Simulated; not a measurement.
# AlAu (Pm-3m): phonon inputs changed

Wanted: the effect of changed and faulty phonon settings on AlAu (Pm-3m).

Program: an electronic-structure code. Level of theory: DFT LDA, scalar-relativistic, plane waves, norm-conserving pseudopotentials. Results are calculated unless marked as measured.

## (1) Starting point

It takes space group Pm-3m (No. 221, cubic). The conventional cell has a = 3.147 Å, b = 3.147 Å, c = 3.147 Å, α = 90.00°, β = 90.00°, γ = 90.00°. Al has 8 Au at 2.73 Å nearest. Au has 8 Al at 2.73 Å nearest. Farther neighbours are not listed.

## (2) Modes at Γ

The cell comes from relaxations at this level that are not shown. The zone centre comes first: it holds the modes that light can see, as far as symmetry allows. No field response is asked, since the mesh shows no gap.

input.yaml reads:

```yaml
crystal:
  lattice:
    - [3.1472634365, 0.0, 0.0]
    - [0.0, 3.1472634365, 0.0]
    - [0.0, 0.0, 3.1472634365]
  atoms:
    - { symbol: Al, position: [0.0, 0.0, 0.0] }
    - { symbol: Au, position: [0.5, 0.5, 0.5] }
kpoints:
  mp_grid: { grid: [12, 12, 12] }
hamiltonian:
  xc: lda
  pseudopotentials: { kind: nc }
scf:
  occupations: { method: methfessel_paxton, width: 0.15 }
output:
  eigenvalues: true
phonons:
  method: dfpt
```

Launch:

```sh
dft run input.yaml --threads 4 --pin off --max-ram 7168MiB --backend cpu --events-out ev --progress --plain --runs-dir out
```

Log:

```text
Engine: dft, aarch64-unknown-linux-gnu
Pseudopotentials: kind: nc
Pseudopotential: Al, nc, valence charge 3, recommended cutoff 598.650497 eV (normal), Al.nc.paw (PseudoDojo's, or run here from an input of PseudoDojo's: the run reads no file of this project's for it)
Pseudopotential: Au, nc, valence charge 19, recommended cutoff 1034.032677 eV (normal), Au.nc.paw (PseudoDojo's, or run here from an input of PseudoDojo's: the run reads no file of this project's for it)
Functional definition: SPW92
  exchange = slater_x
  correlation = pw_c
Crystal: 2 atoms, lattice volume = 31.174 Å³
Basis set: ecut = 1034.032677 eV, 2373 PW (Γ), exchange–correlation on 72×72×72 points (8 copies of the dense FFT grid, shifted against one another)
Bands: 15, of which v1, the nominal top of the filled ones, is band 11 counted from 1 (10 counted from 0)
Symmetry: 48 space group operations
k-points: 196 of 1728 (irreducible under 8 space group operations, time reversal used)
Non-local potential: Al, projectors of the file, l = 0: 2, l = 1: 2, l = 2: 2
Non-local potential: Au, projectors of the file, l = 0: 2, l = 1: 2, l = 2: 2, l = 3: 1
Initial density: superposition of atomic densities (chi_scale 0.1, normalization cell, long waves kept (reshape's long-wave potential 0.00 eV rms))
Initial wavefunctions: pseudopotential atomic-orbital guess
Functional: x = slater, c = lda
SCF iter   1: F=—  HF=-4081.408630 eV  |F-HF|=—  |Δ(HF+E_count)|=         —  Δρ=1.17e-1  dr2=5.10e0  ethr=3.10e-3  ⟨swp⟩=7.2  Hψ=19035  notcnv=0
preconditioner: auto → none  [metal: Δε(μ)=0.020 eV  Ē_g=9.695 eV  σ=0.150 eV  W_gap=0.11  n_scr=6 (ndim 8)  ℏωp=24.9 eV  f_vac=0.000  D(μ)=0.73/eV (n_scr^D=6)  sad-step TF]
SCF iter   2: F=—  HF=-4080.165336 eV  |F-HF|=—  |Δ(HF+E_count)|=    1.24e0  S|Δr|=    0.00e0  Δρ=3.29e-2  dr2=2.96e-1  ethr=3.10e-3  ⟨swp⟩=4.4  Hψ=8087  notcnv=0  defer=10
SCF iter   3: F=—  HF=-4080.080705 eV  |F-HF|=—  |Δ(HF+E_count)|=   8.46e-2  S|Δr|=    0.00e0  Δρ=9.07e-3  dr2=1.83e-2  ethr=1.35e-3  ⟨swp⟩=2.0  Hψ=4597  notcnv=0  defer=10
SCF iter   4: F=—  HF=-4080.075357 eV  |F-HF|=—  |Δ(HF+E_count)|=   5.35e-3  S|Δr|=    0.00e0  Δρ=1.00e-3  dr2=1.37e-4  ethr=8.31e-5  ⟨swp⟩=2.2  Hψ=4416  notcnv=0  defer=8
SCF iter   5: F=—  HF=-4080.075341 eV  |F-HF|=—  |Δ(HF+E_count)|=   1.55e-5  S|Δr|=    0.00e0  Δρ=1.02e-4  dr2=2.44e-6  ethr=6.21e-7  ⟨swp⟩=2.2  Hψ=5657  notcnv=0  defer=8
SCF iter   6: F=—  HF=-4080.075339 eV  |F-HF|=—  |Δ(HF+E_count)|=   1.72e-6  S|Δr|=    0.00e0  Δρ=3.05e-5  dr2=1.22e-7  ethr=1.11e-8  ⟨swp⟩=2.8  Hψ=4995  notcnv=0  defer=8
SCF iter   7: F=—  HF=-4080.075339 eV  |F-HF|=—  |Δ(HF+E_count)|=   2.69e-8  S|Δr|=    0.00e0  Δρ=4.68e-6  dr2=7.57e-9  ethr=5.56e-10  ⟨swp⟩=2.1  Hψ=4337  notcnv=0  defer=8
SCF iter   8: F=—  HF=-4080.075339 eV  |F-HF|=—  |Δ(HF+E_count)|=   1.71e-9  S|Δr|=    0.00e0  Δρ=7.14e-7  dr2=1.92e-10  ethr=3.44e-11  ⟨swp⟩=2.3  Hψ=4502  notcnv=0  defer=8
SCF iter   9: F=-4080.075339 eV  HF=-4080.075339 eV  |F-HF|=9.09e-13  |Δ(HF+E_count)|=  3.59e-11  S|Δr|=    0.00e0  Δρ=4.42e-8  dr2=7.73e-13  ethr=1.00e-12  ⟨swp⟩=12.2  Hψ=21903  notcnv=0
SCF 1 converged in 9 iterations: F = -4080.075339 eV  dr2 = 7.73e-13
DFPT response loops at Γ: preconditioner auto → Kerker (q_TF=auto, 2.574 Å⁻¹) (partly filled bands, converged f_vac=0.002); β = 1.00, the filter's whole step (`scf.mixing.beta` (0.50) is not read by the response loops under this deck's `scf.mixing.preconditioner`; to damp them name `kerker` or `kerker_dos`, under which they read `scf.mixing.beta`, and type it under 1.00, their step now; both keys bind the ground state too); Broyden in place of MSR1
SCF converged after 9 iterations
Stability not checked: this state was not tested for a lower state beside it, because cold or Methfessel-Paxton smearing, or corrected tetrahedra, fill the levels in a way that the test cannot read (fill_not_monotonic; see scf.lower_state_search)
Free energy (F): -4080.075339 eV
Harris-Foulkes:  -4080.075339 eV  (|F-HF|=9.09e-13)
Internal energy: -4080.075713 eV  (E = F + TS)
E sigma→0 (E₀):  -4080.075433 eV
Entropy (-TS):   0.000373 eV (0.187 meV/atom)
Fermi energy:    16.453250 eV
--- Per-component energies (eV) ---
  E_band       = -284.917033
  E_kinetic    = 1178.123037
  E_local      = -3013.042576  (includes V_loc(G=0)·N_el)
  E_nonlocal   = 72.992884
  E_hartree    = 1007.955721
  E_xc         = -715.396332
  E_vxc        = -538.901862  (∫ρ·V_xc dr)
  E_ewald      = -2610.708446
  E_smearing   = 0.000373  (= −TS)
  E_closure    = -0.000000  (closes the sum)
  Σ components = -4080.075339   (vs F -4080.075339, Δ=0.00e0)
--- Band table (eV; the first three rows and the last of 196) ---
  k-point 0: bands = [... 7 lower, 11.4687, 11.4687, 11.4687, 19.2442, 19.2442, 19.2442, 23.6888, 24.0568]
  k-point 1: bands = [... 7 lower, 11.3881, 11.3881, 11.4773, 18.3772, 19.4344, 19.4344, 23.8890, 23.9096]
  k-point 2: bands = [... 7 lower, 11.1806, 11.1806, 11.5010, 16.7787, 19.9707, 19.9707, 23.5207, 24.0655]
  k-point 195: bands = [... 7 lower, 12.4781, 12.4781, 16.0712, 17.1571, 17.1571, 17.1571, 18.7690, 20.3177]
--- Phonons (Γ-DFPT): 2 representative perturbations + reference, on 196 of 1728 k-points (Σ response iterations 7) ---
  k mesh reduced under 8 symmetry operations, with k and −k counted as one. Each operation leaves every solved perturbation unchanged. A smaller set is not used because it would not reduce the number of displacements times k-points to solve
  ASR residual: 3.131e-5 → 0.000e0 eV/Å²; symmetrization residual: 8.935e-6 eV/Å²
  ASR residual per site (eV/Å²): 6.55e-6 3.13e-5
  Γ frequencies (cm⁻¹): 0.00 0.00 0.00 159.48 159.48 159.48
  non-analytic LO–TO correction: not included (Born effective charges unavailable; polar crystals: no LO–TO splitting at Γ)
```

Run time: 28 s. Hardware: 4 threads of Arm Neoverse V1, shared host; peak memory 0.99 GiB.

In the SCF lines HF is the Harris–Foulkes energy and dr2 the Hartree energy of the density residual, in eV; the loop may stop once dr2 is under the threshold and the program's other checks hold. Hψ counts applications of the Hamiltonian.

This step gave:

* volume per atom: 15.59 Å³
* gap on the k-mesh: 0 eV
* sum-rule residual before enforcement: 3.13e-5 eV/Å²
* point group: m-3m
* highest optical mode at the zone centre (no LO-TO term): 159.5 cm⁻¹
* lowest optical zone-centre mode: 159.5 cm⁻¹

Patterns of degenerate modes are one choice out of their space. The modes at Γ (shares of kinetic energy by element, %):

| mode | frequency (cm⁻¹) | symmetry | Al % | Au % |
| --- | --- | --- | --- | --- |
| 1 | 0.0 | acoustic | 12 | 88 |
| 2 | 0.0 | acoustic | 12 | 88 |
| 3 | 0.0 | acoustic | 12 | 88 |
| 4 | 159.5 | T1u | 88 | 12 |
| 5 | 159.5 | T1u | 88 | 12 |
| 6 | 159.5 | T1u | 88 | 12 |

Displacements in mode 4 (159.5 cm⁻¹), the largest set to 1:
```
Al1  0.00  1.00  0.00
Au2  0.00 -0.14  0.00
```

Before it was imposed, the acoustic sum rule was missed by 3.1e-5 eV/Å². Small misses are needed for a sound result but don't prove that mesh and cutoff are converged. The lowest optical mode is real, 159 cm⁻¹.

## (3) Phonons on a q mesh

Stability and thermal properties need the whole zone. Linear response on a 4×4×4 q mesh gives force constants as far as a supercell of that size would.

Changes to input.yaml since step 2:

```diff
@@ -19 +19,8 @@
   method: dfpt
+  qmesh: [4, 4, 4]
+  temperatures: { t_max: 1000, t_step: 50 }
+  qpath:
+    path:
+      - [[0.0, 0.0, 0.0], [0.0, 0.5, 0.0], [0.5, 0.5, 0.0], [0.0, 0.0, 0.0], [0.5, 0.5, 0.5], [0.0, 0.5, 0.0]]
+      - [[0.5, 0.5, 0.5], [0.5, 0.5, 0.0]]
+    npoints: 10
```

Log:

```text
[...]
Crystal: 2 atoms, lattice volume = 31.174 Å³
Basis set: ecut = 1034.032677 eV, 2373 PW (Γ), exchange–correlation on 72×72×72 points (8 copies of the dense FFT grid, shifted against one another)
Bands: 15, of which v1, the nominal top of the filled ones, is band 11 counted from 1 (10 counted from 0)
Symmetry: 48 space group operations
k-points: 84 of 1728
[...]
SCF iter   1: F=—  HF=-4081.408588 eV  |F-HF|=—  |Δ(HF+E_count)|=         —  Δρ=1.17e-1  dr2=5.10e0  ethr=3.10e-3  ⟨swp⟩=7.2  Hψ=8164  notcnv=0
[...]
SCF iter   9: F=-4080.075339 eV  HF=-4080.075339 eV  |F-HF|=1.82e-12  |Δ(HF+E_count)|=  2.68e-11  S|Δr|=    0.00e0  Δρ=4.65e-8  dr2=9.43e-13  ethr=1.00e-12  ⟨swp⟩=12.3  Hψ=9367  notcnv=0
SCF 1 converged in 9 iterations: F = -4080.075339 eV  dr2 = 9.43e-13
[...]
iter 1 solved again at ethr=1.49e-7 eV; its pass at ethr=3.10e-3 eV (dr2=3.28e-5 eV) is discarded
SCF iter   1: F=—  HF=-4080.075340 eV  |F-HF|=—  |Δ(HF+E_count)|=         —  Δρ=2.21e-6  dr2=1.14e-9  ethr=1.49e-7  ⟨swp⟩=5.3  Hψ=13686  notcnv=0
eigensolver tolerance schedule: the retry pair's looser diagonalisation over-reported the residual by 28892.58 of it (diagonalisation noise at an unbounded share of the residual, at the tolerance the schedule requests for it); recorded, not acted on — ethr = c·dr2/N_el stays at c = 1.0e-1
[...]
SCF iter   2: F=—  HF=-4080.075339 eV  |F-HF|=—  |Δ(HF+E_count)|=   5.73e-7  S|Δr|=    0.00e0  Δρ=2.63e-6  dr2=2.04e-9  ethr=5.17e-12  ⟨swp⟩=4.5  Hψ=3950  notcnv=0
[...]
SCF iter   7: F=-4080.075339 eV  HF=-4080.075339 eV  |F-HF|=5.46e-12  |Δ(HF+E_count)|=  6.82e-12  S|Δr|=    0.00e0  Δρ=1.62e-7  dr2=5.99e-12  ethr=1.00e-12  ⟨swp⟩=2.1  Hψ=3433  notcnv=0
SCF 2 converged in 7 iterations: F = -4080.075339 eV  dr2 = 5.99e-12
phonons: the bands overlap, so this run is a metal and interpolates without the dipole-dipole term. If the crystal is really an insulator or semiconductor, its LO-TO splitting is missing
NSCF: frozen V_eff on 84 k-points
WARN: eigensolver did not converge (k=79): 1 band(s) unlocked after 2 eigensolves, warm-restarted (20 sweeps on the last) at ethr=1.05e-12 eV (storage-precision floor; scheduled 1.00e-12 eV) (lowest unlocked band 14, counted from 0; max residual 1.59e-5 eV among the unlocked bands, 1.59e-5 eV over every band; other slots of this pass that fall short are told together in one closing line; warning suppressed until the next SCF loop or pass starts)
[...]
DFPT response loops at q = (0, 0, 0) (fractional): preconditioner auto → Kerker (q_TF=auto, 2.574 Å⁻¹) (partly filled bands, converged f_vac=0.002); β = 1.00, the filter's whole step (`scf.mixing.beta` (0.50) is not read by the response loops under this deck's `scf.mixing.preconditioner`; to damp them name `kerker` or `kerker_dos`, under which they read `scf.mixing.beta`, and type it under 1.00, their step now; both keys bind the ground state too); Broyden in place of MSR1
[...]
SCF converged after 9 iterations
[...]
Free energy (F): -4080.075339 eV
[...]
Internal energy: -4080.075713 eV  (E = F + TS)
E sigma→0 (E₀):  -4080.075433 eV
Entropy (-TS):   0.000373 eV (0.187 meV/atom)
Fermi energy:    16.453250 eV
[...]
--- Band table (eV; the first three rows and the last of 84) ---
  k-point 0: bands = [... 7 lower, 11.4687, 11.4687, 11.4687, 19.2442, 19.2442, 19.2442, 23.6888, 24.0568]
  k-point 1: bands = [... 7 lower, 11.3881, 11.3881, 11.4773, 18.3772, 19.4344, 19.4344, 23.8890, 23.9096]
  k-point 2: bands = [... 7 lower, 11.1806, 11.1806, 11.5010, 16.7787, 19.9707, 19.9707, 23.5207, 24.0655]
  k-point 83: bands = [... 7 lower, 12.4781, 12.4781, 16.0712, 17.1571, 17.1571, 17.1571, 18.7690, 20.3177]
--- Phonons (Γ-DFPT): 2 representative perturbations + reference (Σ response iterations 5) ---
  ASR residual: 2.231e-5 → 0.000e0 eV/Å²; symmetrization residual: 1.027e-5 eV/Å²
  ASR residual per site (eV/Å²): 7.48e-6 2.23e-5
  Γ frequencies (cm⁻¹): 0.00 0.00 0.00 159.48 159.48 159.48
--- Phonons (arbitrary-q DFPT): 10 irreducible q on the 4×4×4 mesh ---
  q = [0.0000, 0.0000, 0.0000] (star 1, of the zone-centre solve; hermiticity 9.25e-6, symmetrization 1.96e-14): -0.00 0.00 0.00 159.48 159.48 159.48
  q = [0.0000, 0.0000, 0.2500] (star 6, 4 solved perturbations in 1848 linear systems a pass and spin channel, the states on 588 of 1728 k-point pairs; hermiticity 3.13e-7, symmetrization 1.04e-12, the responses' own estimated error 1.2e-4 eV/Å²): 20.34 20.34 68.10 175.96 175.96 231.95
[...]
q = [0.0000, 0.2500, -0.5000] (star 12, 6 solved perturbations on 588 of 1728 k-point pairs; hermiticity 1.91e-6, symmetrization 8.23e-14, the responses' own estimated error 1.1e-4 eV/Å²): 18.02 51.26 53.94 177.62 221.26 266.50
[...]
sum rule: each row above includes the acoustic sum rule's correction from the zone centre's row sums; it moved no ω² by more than (0.27 cm⁻¹)²
  mesh force constants: q→R imaginary residual 4.54e-18; ASR residual 2.231e-5 → 0.000e0 eV/Å²; symmetrization residual 4.441e-15 eV/Å²
  interpolated dispersion: 62 rows × 6 modes
  density of states and harmonic sums: on the 20×20×20 q-mesh, interpolated from the force constants of a 4×4×4 supercell (no non-analytic term)
  largest difference from the sums on the solved wave vectors: F 3.96e-2 eV, S 4.79e-5 and C_V 8.80e-6 eV/K
  zero-point energy: 0.047117 eV/cell   skipped modes (ω ≤ 0): 104, of them read as no rigid motion or as one in doubt: 101 (2.791e-1 modes/cell left out, lowest -46.70 cm⁻¹)   left out of the sums: 4.66e-2 of the cell's modes: C_V's classical limit lies that fraction below 3 k_B per atom; for a crystal, a wire or a layer, F and S can be off by more, and a phonons.interpolated_qmesh denser along its periods is the remedy for the sampling
```

The job ended after 7.3 min (4 threads; peak memory 3.3 GiB).

Numbers from this step:

```yaml
sum_rule_residual_before_enforcement: 2.23e-5 eV/Å²
lowest_frequency_on_the_path: -46.70 cm⁻¹
highest_frequency_on_the_path_or_at_a_solved_wavevector: 286.8 cm⁻¹
lowest_mode_on_the_q_mesh_acoustic_modes_at_gamma_apart: -46.7 cm⁻¹
```

Frequencies (cm⁻¹) solved at each irreducible wavevector; negative means imaginary. Frequencies by wavevector, by row:

| q in reciprocal lattice units | star | mode 1 | mode 2 | mode 3 | mode 4 | mode 5 | mode 6 |
| --- | --- | --- | --- | --- | --- | --- | --- |
| 0 0 0 | 1 | 0 | 0 | 0 | 159.5 | 159.5 | 159.5 |
| 0 0 0.25 | 6 | 20.3 | 20.3 | 68.1 | 176 | 176 | 231.9 |
| 0 0 -0.5 | 3 | 30.4 | 30.4 | 86.2 | 183.9 | 183.9 | 286.8 |
| 0 0.25 0.25 | 12 | -6 | 20.8 | 70.8 | 177.8 | 209.8 | 249.2 |
| 0 0.25 -0.5 | 12 | 18 | 51.3 | 53.9 | 177.6 | 221.3 | 266.5 |
| 0 -0.5 -0.5 | 3 | -46.7 | -46.7 | -42.1 | 168.3 | 243.3 | 243.3 |
| 0.25 0.25 0.25 | 8 | 40.5 | 40.5 | 52.2 | 208.2 | 208.2 | 240.1 |
| 0.25 0.25 -0.5 | 12 | 33.5 | 37.7 | 54.2 | 206.8 | 214.4 | 249.7 |
| 0.25 -0.5 -0.5 | 6 | 30.9 | 30.9 | 57.4 | 201.4 | 235.2 | 235.2 |
| -0.5 -0.5 -0.5 | 1 | 66.3 | 66.3 | 66.3 | 218.9 | 218.9 | 218.9 |

Symmetry leaves 10 wavevectors to solve. The lowest mode among them, the acoustic zeros apart, lies at q = (0, -0.5, -0.5) and is imaginary, 46.7i cm⁻¹, so the energy falls along it.

## (4) Test: a larger cell

The change under test: a larger cell. A larger cell should soften most modes. Against the base run the input also has a 2×2×2 q mesh and a cap on SCF iterations.

Changes to input.yaml since step 3:

```diff
@@ -2,5 +2,5 @@
   lattice:
-    - [3.1472634365, 0.0, 0.0]
-    - [0.0, 3.1472634365, 0.0]
-    - [0.0, 0.0, 3.1472634365]
+    - [3.3360992427, 0.0, 0.0]
+    - [0.0, 3.3360992427, 0.0]
+    - [0.0, 0.0, 3.3360992427]
   atoms:
@@ -15,2 +15,3 @@
   occupations: { method: methfessel_paxton, width: 0.15 }
+  max_iter: 90
 output:
@@ -19,3 +20,3 @@
   method: dfpt
-  qmesh: [4, 4, 4]
+  qmesh: [2, 2, 2]
   temperatures: { t_max: 1000, t_step: 50 }
```

Log:

```text
[...]
Crystal: 2 atoms, lattice volume = 37.129 Å³
Basis set: ecut = 1034.032677 eV, 2801 PW (Γ), exchange–correlation on 72×72×72 points (8 copies of the dense FFT grid, shifted against one another)
Bands: 15, of which v1, the nominal top of the filled ones, is band 11 counted from 1 (10 counted from 0)
Symmetry: 48 space group operations
k-points: 84 of 1728
[...]
SCF iter   1: F=—  HF=-4080.926036 eV  |F-HF|=—  |Δ(HF+E_count)|=         —  Δρ=1.00e-1  dr2=4.79e0  ethr=3.10e-3  ⟨swp⟩=6.9  Hψ=7929  notcnv=0
[...]
SCF iter   9: F=-4079.746246 eV  HF=-4079.746246 eV  |F-HF|=9.09e-13  |Δ(HF+E_count)|=  8.19e-12  S|Δr|=    0.00e0  Δρ=7.82e-8  dr2=7.01e-13  ethr=1.00e-12  ⟨swp⟩=10.6  Hψ=8697  notcnv=0
SCF 1 converged in 9 iterations: F = -4079.746246 eV  dr2 = 7.01e-13
[...]
SCF iter   8: F=-4079.746246 eV  HF=-4079.746246 eV  |F-HF|=3.64e-12  |Δ(HF+E_count)|=  2.73e-12  S|Δr|=    0.00e0  Δρ=1.59e-7  dr2=5.50e-12  ethr=1.00e-12  ⟨swp⟩=4.2  Hψ=3706  notcnv=0
SCF 2 converged in 8 iterations: F = -4079.746246 eV  dr2 = 5.50e-12
[...]
SCF converged after 9 iterations
[...]
Free energy (F): -4079.746246 eV
[...]
Internal energy: -4079.747202 eV  (E = F + TS)
E sigma→0 (E₀):  -4079.746485 eV
Entropy (-TS):   0.000956 eV (0.478 meV/atom)
Fermi energy:    12.848384 eV
[...]
--- Band table (eV; the first three rows and the last of 84) ---
  k-point 0: bands = [... 7 lower, 8.6602, 8.6602, 8.6602, 15.7378, 15.7378, 15.7378, 18.3595, 20.2501]
  k-point 1: bands = [... 7 lower, 8.6023, 8.6023, 8.6663, 14.8372, 15.8952, 15.8952, 18.8315, 20.1675]
  k-point 2: bands = [... 7 lower, 8.4517, 8.4517, 8.6830, 13.3116, 16.3449, 16.3449, 19.2557, 19.9426]
  k-point 83: bands = [... 7 lower, 9.4035, 9.4035, 12.1712, 14.1746, 14.1746, 14.1746, 14.5480, 16.2354]
[...]
ASR residual: 2.373e-4 → 0.000e0 eV/Å²; symmetrization residual: 1.174e-5 eV/Å²
  ASR residual per site (eV/Å²): 1.27e-5 2.37e-4
  Γ frequencies (cm⁻¹): -30.59 -30.59 -30.59 0.00 0.00 0.00
--- Phonons (arbitrary-q DFPT): 4 irreducible q on the 2×2×2 mesh ---
[...]
interpolated dispersion: 62 rows × 6 modes
[...]
```

Run time: 94 s. Hardware: 4 threads; peak memory 1.5 GiB.

The run finished. A setting was moved off its sound value on purpose, so it serves as a test and not as the result.

The fault put into the input: a cell 6 % too long on each side.

(Continued in part 2 of 2.)

[Logs are printed without paths, hosts, clocks, repeated set-up lines and the standing remarks that a program may print on its own settings, such as how far it seeks lower states.]

[Hosts, paths, dates, database ids (printed as entryN), source tags and the programs' standing remarks are cut or masked in the printed files.]
